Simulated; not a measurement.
## Muon sites in KCdF3

Aim: the sites at which an implanted muon comes to rest in KCdF3, and what a muon-spin experiment would see there. The muon is a hydrogen atom in the runs.

Main program and level: unnamed code; DFT, PBE, plane-wave PAW, PAW set soft_2, spin-polarised where the cell is neutral, scalar-relativistic.

### Step 1. Set-up

The cell holds 21 atoms: 4 Cd, 4 K, 12 F and 1 H. Cell: a = 7.590 Å, b = 7.590 Å, c = 7.590 Å, α = 70.5°, β = 70.5°, γ = 109.5°. It derives from KCdF3. Nearest the centre at fractional (-0.006, 0.218, 0.735): H21 at 0.00 Å, F9 at 1.97 Å, F13 at 2.03 Å, K7 at 2.16 Å, K5 at 2.26 Å, F14 at 2.38 Å, F12 at 2.43 Å, Cd1 at 2.81 Å. The cell carries charge +1.

### Step 2. Start at (-0.006, 0.218, 0.735), cell charge +1

The muon is put into a void, 1.97 Å from the nearest atom. The cell has one electron fewer, as for a bare positive muon.

Input file input.yaml:

```yaml
crystal:
  lattice:
    - [4.38208902, -4.38208902, 4.38208902]
    - [-4.38208902, -4.38208902, -4.38208902]
    - [4.38208902, -4.38208902, -4.38208902]
  atoms:
    - { symbol: Cd, position: [0.0, 0.0, 0.5] }
    - { symbol: Cd, position: [0.5, 0.0, 0.0] }
    - { symbol: Cd, position: [0.0, 0.5, 0.0] }
    - { symbol: Cd, position: [0.5, 0.5, 0.5] }
    - { symbol: K, position: [0.0, 0.5, 0.5] }
    - { symbol: K, position: [0.5, 0.5, 0.0] }
    - { symbol: K, position: [0.0, 0.0, 0.0] }
    - { symbol: K, position: [0.5, 0.0, 0.5] }
    - { symbol: F, position: [0.75, 0.0, 0.75] }
    - { symbol: F, position: [0.25, 0.0, 0.25] }
    - { symbol: F, position: [0.75, 0.5, 0.25] }
    - { symbol: F, position: [0.25, 0.5, 0.75] }
    - { symbol: F, position: [0.25, 0.25, 0.5] }
    - { symbol: F, position: [0.75, 0.25, 0.0] }
    - { symbol: F, position: [0.25, 0.75, 0.0] }
    - { symbol: F, position: [0.75, 0.75, 0.5] }
    - { symbol: F, position: [0.0, 0.25, 0.25] }
    - { symbol: F, position: [0.5, 0.25, 0.75] }
    - { symbol: F, position: [0.0, 0.75, 0.75] }
    - { symbol: F, position: [0.5, 0.75, 0.25] }
    - { symbol: H, position: [-0.00571, 0.21814, 0.73526] }
total_charge: 1
kpoints:
  mp_grid: { grid: [2, 2, 2] }
scf:
  lower_state_search: "off"
  occupations: { method: fermi_dirac, width: 0.02 }
hamiltonian:
  xc: pbe
output:
  efg: { contact_densities: true, quadrupole_moments_barn: { K: 0.0603 } }
  forces: true
# [... lines on directions and stored grids left out ...]
relax:
  f_tol: 0.03
  max_steps: 35
```

The run is started by

```sh
dft run input.yaml --threads 2 --pin off --max-ram 5120MiB --backend cpu --events-out ev --progress --plain --runs-dir out
```

Numbers of over 12 decimals in the logs are rounded to 6 here.

Output:

```text
Cd: output.efg is read without spin–orbit coupling, which moves field gradients at and beside such atoms by some per cent and up to a factor of two; PAW files take it under magnetization.noncollinear and magnetization.spin_orbit
Engine: dft, aarch64-unknown-linux-gnu
Pseudopotentials: kind: paw
Pseudopotential: Cd, paw, valence charge 20, recommended cutoff 420 eV (normal), Cd.paw
Pseudopotential: K, paw, valence charge 9, recommended cutoff 420 eV (normal), K.paw
Pseudopotential: F, paw, valence charge 7, recommended cutoff 420 eV (normal), F.paw
Pseudopotential: H, paw, valence charge 1, recommended cutoff 420 eV (normal), H.paw
Functional definition: PBE
  parameter kappa = 0.804
  parameter beta = 0.066725
  exchange = pbe_x(kappa = kappa, mu = beta*pi^2/3)
  correlation = pbe_c(beta = beta)
Crystal: 21 atoms, lattice volume = 336.592 Å³
Basis set: ecut = 420 eV, 6603 PW (Γ), exchange–correlation on 108×108×108 points (8 copies of the dense FFT grid, shifted against one another)
Bands: 121, of which v1, the nominal top of the filled ones, is band 100 counted from 1 (99 counted from 0)
Symmetry: 1 space group operations
Space group: P1 (ITA 1), of the structure as read, at distance tolerance 7.0e-5 Å
k-points: 8
Non-local potential: Cd, projectors of the file, l = 0: 3, l = 1: 2, l = 2: 2, l = 3: 1
Non-local potential: K, projectors of the file, l = 0: 3, l = 1: 2, l = 2: 2
Non-local potential: F, projectors of the file, l = 0: 2, l = 1: 2, l = 2: 1
Non-local potential: H, projectors of the file, l = 0: 2, l = 1: 1
PAW form: soft (Blöchl's): semilocal exchange-correlation on the pseudo side does not see the compensation charge
PAW one-centre angular grid: Cd, 590 points (default); XC on 64 Gauss nodes
PAW one-centre angular grid: K, 110 points (default); XC on 64 Gauss nodes
PAW one-centre angular grid: F, 110 points (default); XC on 64 Gauss nodes
PAW one-centre angular grid: H, 110 points (default); XC on 64 Gauss nodes
Initial density: superposition of atomic densities (neutral atoms scaled as one to the charged cell's electrons: chi_scale 0, normalization atom), corrected by the library's trained network
Initial wavefunctions: pseudopotential atomic-orbital guess
Functional: x = pbe(κ = 0.804, μ = 0.219515), c = pbe(β = 0.066725)
SCF iter   1: F=—  HF=-48903.466601 eV  |F-HF|=—  |Δ(HF+E_count)|=         —  Δρ=3.25e-2  dr2=5.43e0  ethr=1.77e-3  ⟨swp⟩=6.0  Hψ=3604  notcnv=0  defer=48
preconditioner: auto → Resta (q_TF=auto, 2.502 Å⁻¹)  ε∞=3.5  [insulator: Δε(μ)=2.485 eV  Ē_g=16.656 eV  σ=0.020 eV  W_gap=1.00  n_scr=86 (ndim 8)  ℏωp=26.2 eV  f_vac=0.147  D(μ)=0.00/eV (n_scr^D=0)  ε∞_Penn≈3.5]
[...]
E sigma→0 (E₀):  -48906.244154 eV
Fermi energy:    5.296547 eV
[...]
--- Forces (eV/Å), atoms counted from 1 ---
  atom   1  Cd    -0.01785327     0.01276548    -0.00558930
  atom   2  Cd     0.00517660    -0.01017907    -0.00012259
  atom   3  Cd     0.01290893     0.00795696    -0.01170496
  atom   4  Cd    -0.00887072    -0.00703817     0.01214567
  atom   5  K     -0.00913400     0.00009359    -0.00052913
  atom   6  K     -0.00043788     0.00670794     0.00296201
  atom   7  K      0.00110773    -0.01067775    -0.00527877
  atom   8  K      0.00097209     0.00320142     0.00591992
[...]
atom  18  F      0.00887766     0.00207921    -0.00279869
  atom  19  F     -0.00320832    -0.00465431     0.00589804
  atom  20  F      0.00366961     0.00038839    -0.00722152
  atom  21  H      0.00777569    -0.00632048     0.01436888
  max |Σ_I F_I| component: 1.35e-4 eV/Å
--- PAW observables at the nuclei: V_zz in 10²¹ V/m², potentials from the cell's mean, atoms counted from 1 ---
[...]
atom  20  F  V_zz =    +9.972561   η = 0.0122   by run symmetry: allowed
            electrostatic potential = -737.352336 V   contact ρ = 3127.618256 e/Å³
  atom  21  H  V_zz =    +0.625537   η = 0.1959   by run symmetry: allowed
            electrostatic potential = -35.682424 V   contact ρ = 2.130556 e/Å³
--- Band table (eV; the first three rows and the last of 8) ---
  k-point 0: bands = [... 96 lower, 2.7647, 2.8926, 3.4720, 3.7672, 6.8259, 9.9124, 10.4626, 10.5391, ... 17 higher]
  k-point 1: bands = [... 96 lower, 2.8480, 2.9323, 3.0093, 3.3443, 8.3143, 8.5361, 9.6352, 10.1386, ... 17 higher]
  k-point 2: bands = [... 96 lower, 2.8454, 2.8792, 2.9832, 3.3447, 8.3216, 8.4784, 9.7900, 10.0619, ... 17 higher]
  k-point 7: bands = [... 96 lower, 2.7621, 2.9558, 3.3173, 3.5767, 8.8417, 8.9722, 9.2007, 10.8129, ... 17 higher]
--- Relaxed structure (16 steps of the walk, 15 accepted, 0 SCFs on fresh bases) ---
  F+E_penalty+E_count = -48906.24415440 eV   max|allowed force component| = 1.786e-2 eV/Å
  atoms:
    - { symbol: Cd, position: [0.029249, -0.00138732, 0.460726] }
    - { symbol: Cd, position: [0.494719, 0.010076, 0.00965831] }
    - { symbol: Cd, position: [0.00671214, 0.501324, -0.00346638] }
    - { symbol: Cd, position: [0.482863, 0.492306, 0.512768] }
    - { symbol: K, position: [-0.022264, 0.502820, 0.487487] }
    - { symbol: K, position: [0.536970, 0.538840, -0.020206] }
    - { symbol: K, position: [-0.034457, -0.051642, 0.034627] }
    - { symbol: K, position: [0.516591, 0.00651496, 0.496524] }
    - { symbol: F, position: [0.766948, -0.00823642, 0.761542] }
    - { symbol: F, position: [0.355763, 0.119517, 0.228281] }
    - { symbol: F, position: [0.711318, 0.485275, 0.236126] }
    - { symbol: F, position: [0.323185, 0.559648, 0.764584] }
    - { symbol: F, position: [0.124836, 0.228208, 0.610141] }
    - { symbol: F, position: [0.810780, 0.248706, -0.053750] }
    - { symbol: F, position: [0.202433, 0.758235, 0.053630] }
    - { symbol: F, position: [0.790449, 0.746375, 0.458272] }
    - { symbol: F, position: [-0.031827, 0.240692, 0.282915] }
    - { symbol: F, position: [0.505959, 0.229675, 0.721462] }
    - { symbol: F, position: [0.017821, 0.757493, 0.727784] }
    - { symbol: F, position: [0.469498, 0.733294, 0.264421] }
    - { symbol: H, position: [-0.063258, 0.120407, 0.701733] }
[key lines of the parts left out:]
SCF converged after 8 iterations
Free energy (F): -48906.244154 eV
```

Wall time 2.9 min (2 threads of Arm Neoverse V1, shared host); peak memory 0.91 GiB.

The steps of the relaxation:

```tsv
step	energy less that of the first step (eV)	largest force component (eV/Å)
1	0.0000	1.4858
2	-1.4022	2.4129
3	-2.8190	2.6725
4	-3.6895	1.9843
5	-4.0176	1.9883
6	-4.2074	0.4785
7	-4.2437	0.1618
8	-4.3153	0.2098
9	-4.4328	0.2545
10	-4.5915	0.2946
11	-4.6800	0.1756
12	-4.6914	0.0795
13	-4.6895	0.1287
14	-4.6999	0.0439
15	-4.7025	0.0095
16	-4.7030	0.0179
```

Relaxation step 13 was tried and not accepted.

The atoms that moved most (Å):

```tsv
atom	dx	dy	dz	length
F13	0.030	0.161	-0.936	0.950
F10	-0.155	-0.892	0.035	0.906
H21	0.029	0.827	0.323	0.889
F12	0.123	-0.646	-0.005	0.658
F14	0.036	-0.025	0.508	0.509
F15	-0.010	-0.063	-0.480	0.484
F16	0.010	0.021	0.376	0.377
F11	-0.166	0.295	-0.044	0.341
```

Final coordinates:

```
Cd K F H
1.0
     4.38209   -4.38209    4.38209
    -4.38209   -4.38209   -4.38209
     4.38209   -4.38209   -4.38209
Cd K F H
4 4 12 1
Direct
  0.02925 0.99861 0.46073
  0.49472 0.01008 0.00966
  0.00671 0.50132 0.99653
  0.48286 0.49231 0.51277
  0.97774 0.50282 0.48749
  0.53697 0.53884 0.97979
  0.96554 0.94836 0.03463
  0.51659 0.00651 0.49652
  0.76695 0.99176 0.76154
  0.35576 0.11952 0.22828
  0.71132 0.48528 0.23613
  0.32319 0.55965 0.76458
  0.12484 0.22821 0.61014
  0.81078 0.24871 0.94625
  0.20243 0.75824 0.05363
  0.79045 0.74637 0.45827
  0.96817 0.24069 0.28292
  0.50596 0.22967 0.72146
  0.01782 0.75749 0.72778
  0.46950 0.73329 0.26442
  0.93674 0.12041 0.70173
```

Nearest to the muon at the end: F 1.14 Å, F 1.17 Å, Cd 2.32 Å, F 2.44 Å, K 2.55 Å, K 2.66 Å. The second moment of the nuclear dipoles gives a zero-field width Δ of 1.482 μs⁻¹; so close to fluorine the signal oscillates rather than decays.

With ¹⁹F at 1.14 Å and ¹⁹F at 1.17 Å as the nearest spin-1/2 nuclei, the zero-field signal is simulated from their dipoles alone.

Zero field, powder, muon with the nuclei of the cluster table alone, static positions. Muon polarisation, P(t) against time:

time (μs), muon polarisation, P(t) and a bar:
```
      0.0       1.00 ##############################
      0.5       0.57 ################
      1.0       0.14 ##
      1.5       0.46 ############
      2.0       0.68 ###################
      2.5       0.36 #########
      3.0       0.28 ######
      3.5       0.46 ############
      4.0       0.28 ######
      4.5       0.17 ###
      5.0       0.57 ################
      5.5       0.67 ###################
      6.0       0.17 ###
      6.5       0.15 ##
      7.0       0.74 ######################
      7.5       0.76 ######################
      8.0       0.22 ####
      8.5       0.23 #####
      9.0       0.59 #################
      9.5       0.49 #############
     10.0       0.33 ########
     10.5       0.53 ##############
     11.0       0.48 #############
     11.5       0.19 ###
     12.0       0.47 #############
     12.5       0.92 ###########################
     13.0       0.58 ################
     13.5       0.09 
     14.0       0.41 ###########
     14.5       0.78 #######################
     15.0       0.42 ###########
```

The relaxation ends 224 meV an atom lower, with a largest force component of 0.018 eV/Å.

### Step 3. Start at (-0.006, 0.218, 0.735), neutral cell

The muon is put into a void, 1.97 Å from the nearest atom. The cell keeps the electron, as for muonium.

input.yaml, as its differences from that of step 2:

```diff
@@ -26,4 +26,5 @@
     - { symbol: F, position: [0.5, 0.75, 0.25] }
-    - { symbol: H, position: [-0.00571, 0.21814, 0.73526] }
-total_charge: 1
+    - { symbol: H, position: [-0.00571, 0.21814, 0.73526], spin: 0.8 }
+magnetization:
+  spin_polarized: true
 kpoints:
```

Output:

```text
[...]
Crystal: 21 atoms, lattice volume = 336.592 Å³
Basis set: ecut = 420 eV, 6603 PW (Γ), exchange–correlation on 108×108×108 points (8 copies of the dense FFT grid, shifted against one another)
Bands: 122, of which v1, the nominal top of the filled ones, is band 101 counted from 1 (100 counted from 0)
Symmetry: 1 space group operations
[...]
k-points: 8
[...]
Starting moments: Σ|m| = 0.8 μB on 1 of 21 sites
[...]
SCF iter   1: F=—  HF=-48933.827435 eV  |F-HF|=—  |Δ(HF+E_count)|=         —  Δρ=1.04e-1 (↑9.98e-2 ↓1.04e-1)  dr2=1.19e2  dr2_m=1.05e-1  M=0.996 μB ∫|m|=1.014 μB  β_m=0.30  ethr=3.10e-3  ⟨swp⟩=8.2  Hψ=8570  notcnv=0  defer=24
[...]
spin=Collinear: Resta preconditioning applied to the charge; magnetization (m = ρ↑ − ρ↓) channel mixes plain (no charge-response kernel on spin).
[...]
- { symbol: Cd, position: [0.491810, 0.495842, 0.502681] }
    - { symbol: K, position: [0.00130644, 0.509047, 0.492844] }
    - { symbol: K, position: [0.494893, 0.506565, -0.013943] }
    - { symbol: K, position: [0.000612036, -0.080765, 0.080650] }
    - { symbol: K, position: [0.501272, 0.00966228, 0.483729] }
    - { symbol: F, position: [0.731713, 0.045872, 0.685094] }
    - { symbol: F, position: [0.248203, -0.045238, 0.292778] }
    - { symbol: F, position: [0.752574, 0.457740, 0.294100] }
    - { symbol: F, position: [0.264907, 0.575498, 0.688484] }
    - { symbol: F, position: [0.267691, 0.313669, 0.418634] }
    - { symbol: F, position: [0.734934, 0.311510, -0.046621] }
    - { symbol: F, position: [0.247973, 0.705676, 0.046472] }
    - { symbol: F, position: [0.752740, 0.706701, 0.540755] }
    - { symbol: F, position: [0.0014013, 0.207940, 0.202898] }
    - { symbol: F, position: [0.411168, 0.209239, 0.794263] }
    - { symbol: F, position: [0.00158883, 0.797525, 0.792201] }
    - { symbol: F, position: [0.590225, 0.798865, 0.204784] }
    - { symbol: H, position: [-0.010234, 0.186940, 0.782515] }
[key lines of the parts left out:]
SCF converged after 8 iterations
Magnetization: 1.0000 μB (101.0000 up, 100.0000 down)
Free energy (F): -48898.219587 eV
Fermi energy:    5.062188 eV
```

The job ended after 3.7 min (2 threads; peak memory 1.1 GiB; 7.4 min of CPU time).

The steps of the relaxation:

```tsv
step	energy less that of the first step (eV)	largest force component (eV/Å)
1	0.0000	0.8428
2	-0.2291	0.2991
3	-0.4041	0.3659
4	-0.4765	0.1577
5	-0.6429	0.2593
6	-0.8879	0.1746
7	-0.9813	0.0638
8	-0.9909	0.0095
9	-0.9915	0.0181
10	-0.9914	0.0217
```

The atoms that moved most (Å):

```tsv
atom	dx	dy	dz	length
K7	0.710	-0.002	0.003	0.710
F9	-0.566	0.164	0.003	0.589
F13	-0.558	0.000	0.155	0.579
F20	-0.017	-0.411	0.379	0.560
F19	-0.016	-0.400	-0.386	0.556
F14	-0.540	0.001	-0.131	0.556
F17	-0.016	0.385	0.397	0.553
F18	-0.017	0.374	-0.405	0.551
```

Final coordinates:

```cif
data_structure
_symmetry_space_group_name_H-M 'P 1'
_symmetry_Int_Tables_number 1
_cell_length_a 7.5900
_cell_length_b 7.5900
_cell_length_c 7.5900
_cell_angle_alpha 70.529
_cell_angle_beta 70.529
_cell_angle_gamma 109.471
_cell_volume 336.59
loop_
_atom_site_label
_atom_site_type_symbol
_atom_site_fract_x
_atom_site_fract_y
_atom_site_fract_z
_atom_site_occupancy
Cd1 Cd 0.00015 0.00493 0.50397 1
Cd2 Cd 0.50918 0.00437 0.99412 1
Cd3 Cd 0.00018 0.49655 0.99484 1
Cd4 Cd 0.49181 0.49584 0.50268 1
K5 K 0.00131 0.50905 0.49284 1
K6 K 0.49489 0.50657 0.98606 1
K7 K 0.00061 0.91924 0.08065 1
K8 K 0.50127 0.00966 0.48373 1
F9 F 0.73171 0.04587 0.68509 1
F10 F 0.24820 0.95476 0.29278 1
F11 F 0.75257 0.45774 0.29410 1
F12 F 0.26491 0.57550 0.68848 1
F13 F 0.26769 0.31367 0.41863 1
F14 F 0.73493 0.31151 0.95338 1
F15 F 0.24797 0.70568 0.04647 1
F16 F 0.75274 0.70670 0.54076 1
F17 F 0.00140 0.20794 0.20290 1
F18 F 0.41117 0.20924 0.79426 1
F19 F 0.00159 0.79753 0.79220 1
F20 F 0.59022 0.79887 0.20478 1
H21 H 0.98977 0.18694 0.78252 1
```

Nearest to the muon at the end: F 2.37 Å, F 2.45 Å, K 2.54 Å, F 2.58 Å, K 2.64 Å, F 2.66 Å. The cell keeps 1.00 μB; muon coupling A_iso 4564 MHz.

### Step 4. Start at (0.750, 0.125, 0.875), cell charge +1

The muon is put 1.55 Å from its nearest atom, a rough guess at a bonding site. The cell has one electron fewer, as for a bare positive muon.

input.yaml, as its differences from that of step 3:

```diff
@@ -26,5 +26,4 @@
     - { symbol: F, position: [0.5, 0.75, 0.25] }
-    - { symbol: H, position: [-0.00571, 0.21814, 0.73526], spin: 0.8 }
-magnetization:
-  spin_polarized: true
+    - { symbol: H, position: [0.75, 0.125, 0.875] }
+total_charge: 1
 kpoints:
@@ -39,3 +38,2 @@
   forces: true
-# [... lines on directions and stored grids left out ...]
 relax:
```

Output:

```text
[...]
Crystal: 21 atoms, lattice volume = 336.592 Å³
Basis set: ecut = 420 eV, 6603 PW (Γ), exchange–correlation on 108×108×108 points (8 copies of the dense FFT grid, shifted against one another)
Bands: 121, of which v1, the nominal top of the filled ones, is band 100 counted from 1 (99 counted from 0)
Symmetry: 4 space group operations
[...]
k-points: 5 of 8
[...]
SCF iter   1: F=—  HF=-48903.309002 eV  |F-HF|=—  |Δ(HF+E_count)|=         —  Δρ=2.23e-2  dr2=1.68e0  ethr=1.77e-3  ⟨swp⟩=6.0  Hψ=2255  notcnv=0  defer=28
[...]
SCF iter   7: F=-48902.708005 eV  HF=-48902.707997 eV  |F-HF|=8.10e-6  |Δ(HF+E_count)|=   3.65e-5  Δρ=8.78e-5  dr2=2.13e-5  ethr=1.12e-8  ⟨swp⟩=2.8  Hψ=2081  notcnv=0
SCF 1 converged in 7 iterations: F = -48902.708005 eV  dr2 = 2.13e-5
[...]
- { symbol: Cd, position: [-0.00877224, 0.494373, 0.0031456] }
    - { symbol: Cd, position: [0.483928, 0.491964, 0.508036] }
    - { symbol: K, position: [-0.023089, 0.528346, 0.471654] }
    - { symbol: K, position: [0.484915, 0.492458, 0.00754232] }
    - { symbol: K, position: [-0.023089, -0.051435, 0.051435] }
    - { symbol: K, position: [0.484915, -0.00754232, 0.507542] }
    - { symbol: F, position: [0.809654, 0.064451, 0.754797] }
    - { symbol: F, position: [0.241525, -0.0018175, 0.256657] }
    - { symbol: F, position: [0.748820, 0.502122, 0.253302] }
    - { symbol: F, position: [0.268895, 0.523984, 0.755089] }
    - { symbol: F, position: [0.268895, 0.244911, 0.476016] }
    - { symbol: F, position: [0.809654, 0.245203, -0.064451] }
    - { symbol: F, position: [0.241525, 0.743343, 0.0018175] }
    - { symbol: F, position: [0.748820, 0.746698, 0.497878] }
    - { symbol: F, position: [-0.058914, 0.220543, 0.279457] }
    - { symbol: F, position: [0.512886, 0.250715, 0.749285] }
    - { symbol: F, position: [-0.058914, 0.720543, 0.779457] }
    - { symbol: F, position: [0.512886, 0.762171, 0.237829] }
    - { symbol: H, position: [0.841953, 0.170977, 0.829023] }
[key lines of the parts left out:]
SCF converged after 4 iterations
Free energy (F): -48905.851153 eV
Fermi energy:    5.593865 eV
```

Run time: 54 s. Hardware: 2 threads; peak memory 0.83 GiB; 1.7 min of CPU time.

Step by step:

```tsv
step	energy less that of the first step (eV)	largest force component (eV/Å)
1	0.0000	3.6748
2	-1.3191	1.8710
3	-2.5679	1.1331
4	-2.7586	2.2900
5	-3.0871	0.6236
6	-3.1225	0.3435
7	-3.1275	0.3010
8	-3.1290	0.1455
9	-3.1431	0.0282
10	-3.1431	0.0282
```

The run keeps the 4 symmetry operations that it works with, so distortions that break them were not tested.

The atoms that moved most (Å):

```tsv
atom	dx	dy	dz	length
H21	0.000	-0.403	0.403	0.570
F14	0.000	0.042	0.565	0.566
F9	0.000	-0.565	-0.042	0.566
K5	-0.350	0.101	-0.101	0.378
K7	0.350	0.101	-0.101	0.378
F19	0.000	0.258	-0.258	0.365
F17	0.000	0.258	-0.258	0.365
F13	0.000	0.045	0.210	0.215
```

Final coordinates:

```cif
data_structure
_symmetry_space_group_name_H-M 'P 1'
_symmetry_Int_Tables_number 1
_cell_length_a 7.5900
_cell_length_b 7.5900
_cell_length_c 7.5900
_cell_angle_alpha 70.529
_cell_angle_beta 70.529
_cell_angle_gamma 109.471
_cell_volume 336.59
loop_
_atom_site_label
_atom_site_type_symbol
_atom_site_fract_x
_atom_site_fract_y
_atom_site_fract_z
_atom_site_occupancy
Cd1 Cd 0.99123 0.99685 0.50563 1
Cd2 Cd 0.47228 0.98614 0.01386 1
Cd3 Cd 0.99123 0.49437 0.00315 1
Cd4 Cd 0.48393 0.49196 0.50804 1
K5 K 0.97691 0.52835 0.47165 1
K6 K 0.48492 0.49246 0.00754 1
K7 K 0.97691 0.94857 0.05143 1
K8 K 0.48492 0.99246 0.50754 1
F9 F 0.80965 0.06445 0.75480 1
F10 F 0.24153 0.99818 0.25666 1
F11 F 0.74882 0.50212 0.25330 1
F12 F 0.26889 0.52398 0.75509 1
F13 F 0.26889 0.24491 0.47602 1
F14 F 0.80965 0.24520 0.93555 1
F15 F 0.24153 0.74334 0.00182 1
F16 F 0.74882 0.74670 0.49788 1
F17 F 0.94109 0.22054 0.27946 1
F18 F 0.51289 0.25071 0.74929 1
F19 F 0.94109 0.72054 0.77946 1
F20 F 0.51289 0.76217 0.23783 1
H21 H 0.84195 0.17098 0.82902 1
```

Nearest to the muon at the end: F 1.14 Å, F 1.14 Å, Cd 2.29 Å, K 2.67 Å, K 2.67 Å, F 2.96 Å. The second moment of the nuclear dipoles gives a zero-field width Δ of 1.542 μs⁻¹; so close to fluorine the signal oscillates rather than decays.

[end of part 1 of 2]

[Logs are printed without paths, hosts, clocks, repeated set-up lines and the standing remarks that a program may print on its own settings, such as how far it seeks lower states.]

[Hosts, paths, dates, database ids (printed as entryN), source tags and the programs' standing remarks are cut or masked in the printed files.]
